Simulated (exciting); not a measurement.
**Electron–core-hole interaction in the N K spectrum of Sr2NCl**

How far do the exchange and direct terms reshape the N K edge of Sr2NCl?

Calculated with exciting sodium; X-ray absorption, core-level Bethe-Salpeter equation, exchange and statically screened direct term, Tamm-Dancoff, all-electron LAPW+lo LDA.

**1. Set-up**

The structure is trigonal, space group R-3m (No. 166). The conventional cell has a = 3.889 Å, b = 3.889 Å, c = 20.898 Å, α = 90.00°, β = 90.00°, γ = 120.00°. Nearest to Sr lie 3 N at 2.61 Å and 3 Cl at 3.10 Å. Nearest to Cl lie 6 Sr at 3.10 Å. N has 6 Sr at 2.61 Å nearest. Farther neighbours and most contacts between anions are not listed.

Coordinates:

```xyz
4
Lattice="1.9443 1.1225 6.9659 -1.9443 1.1225 6.9659 0.0000 -2.2451 6.9659" Properties=species:S:1:pos:R:3 pbc="T T T"
Sr    0.0000    0.0000   16.0745
Sr    0.0000    0.0000    4.8232
Cl    0.0000    0.0000    0.0000
N     0.0000    0.0000   10.4489
```

Differences between curves are given as r.m.s. difference over r.m.s. height.

**2. Ground state**

The species files are the program's own, with muffin-tin radii set in the input.

The input, input.xml:

```
<input>
  <title>Sr2NCl</title>
  <structure speciespath="." autormt="false" epslat="1.0e-5">
    <crystal>
      <basevect>3.6741945034 2.1212971856 13.1636432091</basevect>
      <basevect>-3.6741945034 2.1212971856 13.1636432091</basevect>
      <basevect>0.0000000000 -4.2425943713 13.1636432091</basevect>
    </crystal>
    <species speciesfile="Sr.xml" rmt="2.464">
      <atom coord="0.7692000000 0.7692000000 0.7692000000"/>
      <atom coord="0.2308000000 0.2308000000 0.2308000000"/>
    </species>
    <species speciesfile="Cl.xml" rmt="2.300">
      <atom coord="0.0000000000 0.0000000000 0.0000000000"/>
    </species>
    <species speciesfile="N.xml" rmt="2.300">
      <atom coord="0.5000000000 0.5000000000 0.5000000000"/>
    </species>
  </structure>
  <groundstate do="fromscratch" xctype="LDA_PW" ngridk="3 3 3" rgkmax="7" gmaxvr="14" nempty="8" swidth="0.001" maxscl="100" epsengy="1e-5"/>
</input>
```

The run is started by

```bash
$ OMP_NUM_THREADS=1 mpirun -n 4 exciting
```

Numbers of over 12 decimals in the logs are rounded to 6 here.

Output:

```text
EXCITING SODIUM started
********************************************************************************
* Ground-state run starting from atomic densities                              *
********************************************************************************
+ Starting initialization                                                      +
[... lattice and species ...]
 Spin treatment                             :    spin-unpolarised
 Number of Bravais lattice symmetries       :      12
[...]
+ Self-consistent loop stopped                                                 +
 STATE.OUT is written
********************************************************************************
* Groundstate module stopped                                                   *
********************************************************************************
 Total time spent (seconds)                 :        24.00
- CAUTION! Warnings have been written in file WARNING.OUT !                    -
| EXCITING SODIUM stopped                                                      =
[key lines of the parts left out:]
Total energy                               :     -6867.18359013
Fermi energy                               :         0.19144880
```

Run time: 26 s. Hardware: 4 MPI ranks of Arm Neoverse V1, shared host.

The warnings file holds hints only, no warning.

The mesh shows a gap of 1.93 eV. Core levels (Dirac, from the valence top):

```
atom  level  energy (eV)
   N  1s1/2       -370.7
```

**3. A richer basis for the empty states**

Each species file gets more local orbitals, built from u and its energy derivative at 0.15 Ha and u at 0.9 Ha.

input.xml is that of step 2.

The input, SPECIES.xml, added lines:

```
<lo l="L">  <!-- L = 0, 1, 2 -->
  <wf matchingOrder="0" trialEnergy="0.1500" searchE="false"/>
  <wf matchingOrder="1" trialEnergy="0.1500" searchE="false"/>
  <wf matchingOrder="0" trialEnergy="0.9000" searchE="false"/>
</lo>
```

The run is started by

```bash
$ OMP_NUM_THREADS=1 mpirun -n 4 exciting
```

Output:

```text
EXCITING SODIUM started
********************************************************************************
* Ground-state run starting from atomic densities                              *
********************************************************************************
+ Starting initialization                                                      +
[... lattice and species ...]
 Spin treatment                             :    spin-unpolarised
 Number of Bravais lattice symmetries       :      12
[...]
+ Self-consistent loop stopped                                                 +
 STATE.OUT is written
********************************************************************************
* Groundstate module stopped                                                   *
********************************************************************************
 Total time spent (seconds)                 :        25.22
- CAUTION! Warnings have been written in file WARNING.OUT !                    -
| EXCITING SODIUM stopped                                                      =
[key lines of the parts left out:]
Total energy                               :     -6867.18625649
Fermi energy                               :         0.19133592
```

Wall time 27 s (4 MPI ranks).

Against the first ground state the total energy moves by -18 meV an atom and the gap by -0.03 eV.

**4. Screening, kernels and BSE for N atom 4**

The absorber has 6 Sr at 2.61 Å (octahedral, site symmetry -3m).

Edit input.xml of step 3 so:

```diff
@@ -19,3 +19,20 @@
   </structure>
-  <groundstate do="fromscratch" xctype="LDA_PW" ngridk="3 3 3" rgkmax="7" gmaxvr="14" nempty="8" swidth="0.001" maxscl="100" epsengy="1e-5"/>
+  <groundstate do="skip" xctype="LDA_PW" ngridk="3 3 3" rgkmax="7" gmaxvr="14" nempty="8" swidth="0.001" maxscl="100" epsengy="1e-5"/>
+  <xs xstype="BSE" ngridk="3 3 3" ngridq="3 3 3" vkloff="0.097 0.273 0.493" rgkmax="7" nempty="46" gqmax="3" lmaxapwwf="5" lmaxemat="2" broad="0.01654" tevout="true">
+    <energywindow intv="13.247 14.864" points="439"/>
+    <screening screentype="full" nempty="71"/>
+    <BSE xas="true" xasspecies="3" xasatom="1" xasedge="K" bsetype="singlet" nstlxas="1 42"/>
+    <qpointset>
+      <qpoint>0 0 0</qpoint>
+    </qpointset>
+    <plan>
+      <doonly task="xsgeneigvec"/>
+      <doonly task="writepmatxs"/>
+      <doonly task="scrgeneigvec"/>
+      <doonly task="scrwritepmat"/>
+      <doonly task="screen"/>
+      <doonly task="scrcoulint"/>
+      <doonly task="exccoulint"/>
+    </plan>
+  </xs>
 </input>
```

The input, input.xml for the last start (plan only):

```
  <plan>
    <doonly task="bse"/>
  </plan>
```

The run is started by

```bash
$ OMP_NUM_THREADS=1 mpirun -n 4 exciting
$ OMP_NUM_THREADS=4 exciting
```

Output:

```text
| EXCITING SODIUM started for task xsgeneigvec ( 301)                          =
One-shot GS runs for BSE calculations
One-shot GS runs for k+qmt/2 grids
Info(xsgeneigvec): Generating eigenvectors for Q-point      1
Info(xsgeneigvec): Generation of eigenvectors finished
| EXCITING SODIUM started for task writepmatxs ( 320)                          =
Info(writepmatxs): Momentum matrix elements finished
| EXCITING SODIUM started for task scrgeneigvec ( 401)                         =
One-shot GS runs for BSE calculations
One-shot GS runs for k+qmt/2 grids
[...]
Info(setup_bse_block): Setting up RR part of hamiltonian
Info(setup_bse_block): Singlet spin state
Info(bse): Diagonalizing RR Hamiltonian (TDA)
Info(bse): Invoking Lapack routine ZHEEVR
      2268 eigen solutions found in the interval:
         i1=       1 i2=    2268
Info(bse): Writing excition energies and oscillator strengths to text file.
Info(makespectrum_dist): Making spectrum using formula for coupling with time reversed AR basis.
Info(makespectrum_dist): Using formalism for vanishing momentum transfer.
Info(writederived): Writing quantities derived from the macroscopic dielectric function.
Info(bselauncher): Spectrum finished for iqmt=  1
Info(bselauncher): All done for BSE type singlet
```

The job ended after 21 min (4 MPI ranks).

Wall time by task: xsgeneigvec 4.9 s, writepmatxs 4.9 s, scrgeneigvec 3.6 s, scrwritepmat 3.5 s, screen 4.3 min, scrcoulint 11 min, exccoulint 5.1 min, bse 7 s.

The N K spectrum of N atom 4 (energy from the Kohn–Sham onset, core level to the lowest empty state found on the meshes used, 372.48 eV; the ground-state mesh sets it, and the shifted mesh has its lowest transition 0.01 eV above it; Im ε scaled to the maximum of the singlet run; cut below the end of the band set):

```
E (eV)  isotropic  ε ⊥ c  ε ∥ c
  -4.0       0.02   0.02   0.03
  -3.5       0.03   0.02   0.03
  -3.0       0.03   0.03   0.04
  -2.5       0.04   0.04   0.05
  -2.0       0.06   0.05   0.07
  -1.5       0.08   0.07   0.10
  -1.0       0.14   0.12   0.18
  -0.5       0.28   0.23   0.38
   0.0       0.55   0.44   0.77
   0.5       0.84   0.67   1.19
   1.0       1.00   0.89   1.21
   1.5       0.99   1.03   0.89
   2.0       0.72   0.76   0.64
   2.5       0.54   0.58   0.46
   3.0       0.50   0.54   0.43
   3.5       0.54   0.58   0.46
   4.0       0.55   0.56   0.53
   4.5       0.52   0.51   0.52
   5.0       0.48   0.48   0.47
   5.5       0.45   0.47   0.42
   6.0       0.38   0.39   0.37
   6.5       0.30   0.31   0.28
   7.0       0.25   0.27   0.20
   7.5       0.24   0.26   0.18
   8.0       0.29   0.32   0.23
   8.5       0.32   0.34   0.30
   9.0       0.29   0.31   0.24
   9.5       0.27   0.31   0.18
  10.0       0.28   0.32   0.20
  10.5       0.29   0.30   0.27
  11.0       0.24   0.22   0.29
  11.5       0.22   0.18   0.31
  12.0       0.20   0.15   0.28
  12.5       0.20   0.16   0.28
  13.0       0.19   0.18   0.22
  13.5       0.17   0.17   0.19
  14.0       0.16   0.16   0.17
  14.5       0.15   0.15   0.16
  15.0       0.16   0.16   0.17
  15.5       0.18   0.19   0.17
  16.0       0.19   0.20   0.17
  16.5       0.18   0.19   0.16
  17.0       0.19   0.19   0.18
  17.5       0.19   0.20   0.18
  18.0       0.17   0.18   0.16
  18.5       0.16   0.17   0.15
  19.0       0.18   0.19   0.15
  19.5       0.19   0.21   0.15
  20.0       0.20   0.22   0.16
  20.5       0.21   0.22   0.20
```

Maxima (height): 0.9 eV (1.00), 4.1 eV (0.56), 8.3 eV (0.33), 10.2 eV (0.30) and 17.3 eV (0.19).

The Hamiltonian has 2268 rows. The lowest groups of eigenvalues and the brightest ones, on the scale above (the program counts from the shifted mesh's onset, 0.01 eV higher). Core spinors bring spin-forbidden partners, so dark means forbidden by spin or by symmetry, and the shifted mesh splits states that symmetry would keep together:

```
energy (eV)  states within 10 meV  relative strength
     -0.708                     2              0.017
     -0.651                     2              0.016
     -0.324                     2              0.019
     -0.139                     1               dark
     -0.127                     1               0.38
     -0.115                     2               0.24
      0.385                     2               0.33
      0.514                     1               0.43
      0.802                     1               1.00
      1.114                     2               0.38
      1.433                     1               0.54
      1.528                     1               0.53
```

**5. Independent particles**

Edit input.xml of step 4 so:

```diff
@@ -23,3 +23,3 @@
     <screening screentype="full" nempty="71"/>
-    <BSE xas="true" xasspecies="3" xasatom="1" xasedge="K" bsetype="singlet" nstlxas="1 42"/>
+    <BSE xas="true" xasspecies="3" xasatom="1" xasedge="K" bsetype="IP" nstlxas="1 42"/>
     <qpointset>
@@ -28,9 +28,3 @@
     <plan>
-      <doonly task="xsgeneigvec"/>
-      <doonly task="writepmatxs"/>
-      <doonly task="scrgeneigvec"/>
-      <doonly task="scrwritepmat"/>
-      <doonly task="screen"/>
-      <doonly task="scrcoulint"/>
-      <doonly task="exccoulint"/>
+      <doonly task="bse"/>
     </plan>
```

The run is started by

```bash
$ OMP_NUM_THREADS=4 exciting
```

Output:

```text
| EXCITING SODIUM started for task bse ( 445)                                  =
Info(bselauncher): Init time:    0.762199
Info(bselauncher): Setting up and diagonalizing BSE Hamiltonian.
Info(bselauncher): Using momentum transfer vectors from list :   1 to  1
Info(bselauncher): Distributing qmt-points over   1 processes.
Info(bselauncher): BSE type: IP
Info(bselauncher): Momentum transfer list index: iqmt=  1
Info(bselauncher): Momentum transfer: vqmtl=   0.000   0.000   0.000
Info(bse): Inspecting occupations...
Info(setranges_modxs): Number of non-reduced k-points:       27
[...]
highest unoccupied state:  58
  Opening gap with a scissor of:      0.000/H      0.000/eV
Info(select_transitions): Number of participating transitions:    2268
Info(bse): Selecting transitions...
Info(bse):bsegap (eV):   372.483864
Info(bse): IP requested, nothing much to do
Info(bse): Writing excition energies and oscillator strengths to text file.
Info(makespectrum_dist): Making spectrum using formula for coupling with time reversed AR basis.
Info(makespectrum_dist): Using formalism for vanishing momentum transfer.
Info(writederived): Writing quantities derived from the macroscopic dielectric function.
Info(bselauncher): Spectrum finished for iqmt=  1
Info(bselauncher): All done for BSE type IP
```

Wall time 1.5 s (4 threads).

Maxima (height): 3.0 eV (0.61), 5.1 eV (0.51), 6.8 eV (0.58), 9.8 eV (0.37) and 11.1 eV (0.39); 2 lower ones aren't listed. The spectrum differs from the singlet run by 62 % r.m.s. Moving the earlier curve by +2.1 eV leaves 33 %. The highest maximum lies at 3.0 eV (0.61), against 0.9 eV (1.00).

**6. Exchange alone**

Edit input.xml of step 5 so:

```diff
@@ -23,3 +23,3 @@
     <screening screentype="full" nempty="71"/>
-    <BSE xas="true" xasspecies="3" xasatom="1" xasedge="K" bsetype="IP" nstlxas="1 42"/>
+    <BSE xas="true" xasspecies="3" xasatom="1" xasedge="K" bsetype="RPA" nstlxas="1 42"/>
     <qpointset>
```

The run is started by

```bash
$ OMP_NUM_THREADS=4 exciting
```

Output:

```text
| EXCITING SODIUM started for task bse ( 445)                                  =
Info(bselauncher): Init time:    0.763627
Info(bselauncher): Setting up and diagonalizing BSE Hamiltonian.
Info(bselauncher): Using momentum transfer vectors from list :   1 to  1
Info(bselauncher): Distributing qmt-points over   1 processes.
Info(bselauncher): BSE type: RPA
Info(bselauncher): Momentum transfer list index: iqmt=  1
Info(bselauncher): Momentum transfer: vqmtl=   0.000   0.000   0.000
Info(bse): Inspecting occupations...
Info(setranges_modxs): Number of non-reduced k-points:       27
[...]
Info(setup_bse_block): Setting up RR part of hamiltonian
Info(setup_bse_block): Using RPA approximation
Info(bse): Diagonalizing RR Hamiltonian (TDA)
Info(bse): Invoking Lapack routine ZHEEVR
      2268 eigen solutions found in the interval:
         i1=       1 i2=    2268
Info(bse): Writing excition energies and oscillator strengths to text file.
Info(makespectrum_dist): Making spectrum using formula for coupling with time reversed AR basis.
Info(makespectrum_dist): Using formalism for vanishing momentum transfer.
Info(writederived): Writing quantities derived from the macroscopic dielectric function.
Info(bselauncher): Spectrum finished for iqmt=  1
Info(bselauncher): All done for BSE type RPA
```

Wall time 7.5 s (4 threads).

Maxima (height): 3.0 eV (0.57), 6.9 eV (0.59), 9.8 eV (0.37), 11.1 eV (0.40) and 13.3 eV (0.30); 2 lower ones aren't listed. The spectrum differs from the independent-particle run by 4 % r.m.s. The highest maximum lies at 6.9 eV (0.59), against 3.0 eV (0.61).

**7. Broadening**

Changed against the first singlet run: half width (eV) from 0.45 to 0.11.

Edit input.xml of step 6 so:

```diff
@@ -20,6 +20,6 @@
   <groundstate do="skip" xctype="LDA_PW" ngridk="3 3 3" rgkmax="7" gmaxvr="14" nempty="8" swidth="0.001" maxscl="100" epsengy="1e-5"/>
-  <xs xstype="BSE" ngridk="3 3 3" ngridq="3 3 3" vkloff="0.097 0.273 0.493" rgkmax="7" nempty="46" gqmax="3" lmaxapwwf="5" lmaxemat="2" broad="0.01654" tevout="true">
-    <energywindow intv="13.247 14.864" points="439"/>
+  <xs xstype="BSE" ngridk="3 3 3" ngridq="3 3 3" vkloff="0.097 0.273 0.493" rgkmax="7" nempty="46" gqmax="3" lmaxapwwf="5" lmaxemat="2" broad="0.00404" tevout="true">
+    <energywindow intv="13.247 14.864" points="1199"/>
     <screening screentype="full" nempty="71"/>
-    <BSE xas="true" xasspecies="3" xasatom="1" xasedge="K" bsetype="RPA" nstlxas="1 42"/>
+    <BSE xas="true" xasspecies="3" xasatom="1" xasedge="K" bsetype="singlet" nstlxas="1 42"/>
     <qpointset>
```

The run is started by

```bash
$ OMP_NUM_THREADS=4 exciting
```

Output:

```text
| EXCITING SODIUM started for task bse ( 445)                                  =
Info(bselauncher): Init time:    0.763419
Info(bselauncher): Setting up and diagonalizing BSE Hamiltonian.
Info(bselauncher): Using momentum transfer vectors from list :   1 to  1
Info(bselauncher): Distributing qmt-points over   1 processes.
Info(bselauncher): BSE type: singlet
Info(bselauncher): Momentum transfer list index: iqmt=  1
Info(bselauncher): Momentum transfer: vqmtl=   0.000   0.000   0.000
Info(bse): Inspecting occupations...
[...]
Info(setup_bse_block): Setting up RR part of hamiltonian
Info(setup_bse_block): Singlet spin state
Info(bse): Diagonalizing RR Hamiltonian (TDA)
Info(bse): Invoking Lapack routine ZHEEVR
      2268 eigen solutions found in the interval:
         i1=       1 i2=    2268
Info(bse): Writing excition energies and oscillator strengths to text file.
Info(makespectrum_dist): Making spectrum using formula for coupling with time reversed AR basis.
Info(makespectrum_dist): Using formalism for vanishing momentum transfer.
Info(writederived): Writing quantities derived from the macroscopic dielectric function.
Info(bselauncher): Spectrum finished for iqmt=  1
Info(bselauncher): All done for BSE type singlet
```

Wall time 9 s (4 threads).

(Continued in part 2 of 2.)

[Banner, clock and machine lines of the logs are left out without a mark of their own.]

[Logs are printed without paths, hosts, clocks, repeated set-up lines and the standing remarks that a program may print on its own settings, such as how far it seeks lower states.]

[Hosts, paths, dates, database ids (printed as entryN), source tags and the programs' standing remarks are cut or masked in the printed files.]
